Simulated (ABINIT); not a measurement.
Planning a run of ABINIT 10.8.3 on Rb3Sb (Fm-3m). The input:

```
acell 3*1.0 Angstrom
rprim 
  0.000000000000 4.431586290100 4.431586290100
  4.431586290100 0.000000000000 4.431586290100
  4.431586290100 4.431586290100 0.000000000000
ntypat 2
znucl 37 51
natom 4
typat 1 1 1 2
xred 
  0.000000000000 0.000000000000 0.000000000000
  0.750000000000 0.750000000000 0.750000000000
  0.250000000000 0.250000000000 0.250000000000
  0.500000000000 0.500000000000 0.500000000000
pp_dirpath "pseudos"
pseudos "Rb.upf, Sb.upf"
ecut 40
ngkpt 2 2 2
nshiftk 1
shiftk 0 0 0
kptopt 1
chksymbreak 0
istwfk *1
occopt 1
irdwfk 1
optdriver 4
nband 140
gwcalctyp 10
ecutsigx 40
symsigma 1
nkptgw 3
kptgw 
  0.0000000000 0.0000000000 0.0000000000
  0.5000000000 0.0000000000 0.0000000000
  0.5000000000 0.5000000000 0.0000000000
bdgw 
  22 31
  22 31
  22 31
ecuteps 3.9
irdscr 1
ppmodel 1
irdqps 1
indata_prefix "in"
outdata_prefix "out"
tmpdata_prefix "tmp"
```

```sh
OMP_NUM_THREADS=1 mpirun -n 8 abinit run.abi > log
```

Question: How long will it take on 8 MPI ranks of Arm Neoverse V2, shared host, and how much memory?

It took 20 s; on shared hardware allow 10 s to 40 s. Peak host memory was 3.6 GiB.

[Paths, hosts, dates, memory and timing lines, banners, echoed tables and standing remarks are left out of the program output.]

[Logs are printed without paths, hosts, clocks, repeated set-up lines and the standing remarks that a program may print on its own settings, such as how far it seeks lower states.]

[Runs of the session that timed out or met a known fault of the program may be left out.]

[Hosts, paths, dates, database ids (printed as entryN), source tags and the programs' standing remarks are cut or masked in the printed files.]

[G0W0 gaps are taken among the corrected bands and points alone; a level outside them can change the order at an edge.]

[Where the unnamed code stands beside ABINIT at settings called matched, ABINIT's density can come from a denser mesh and the files from another edition; pairs whose starting gaps differed by over 0.03 eV were left out, so agreement reads better than it is.]
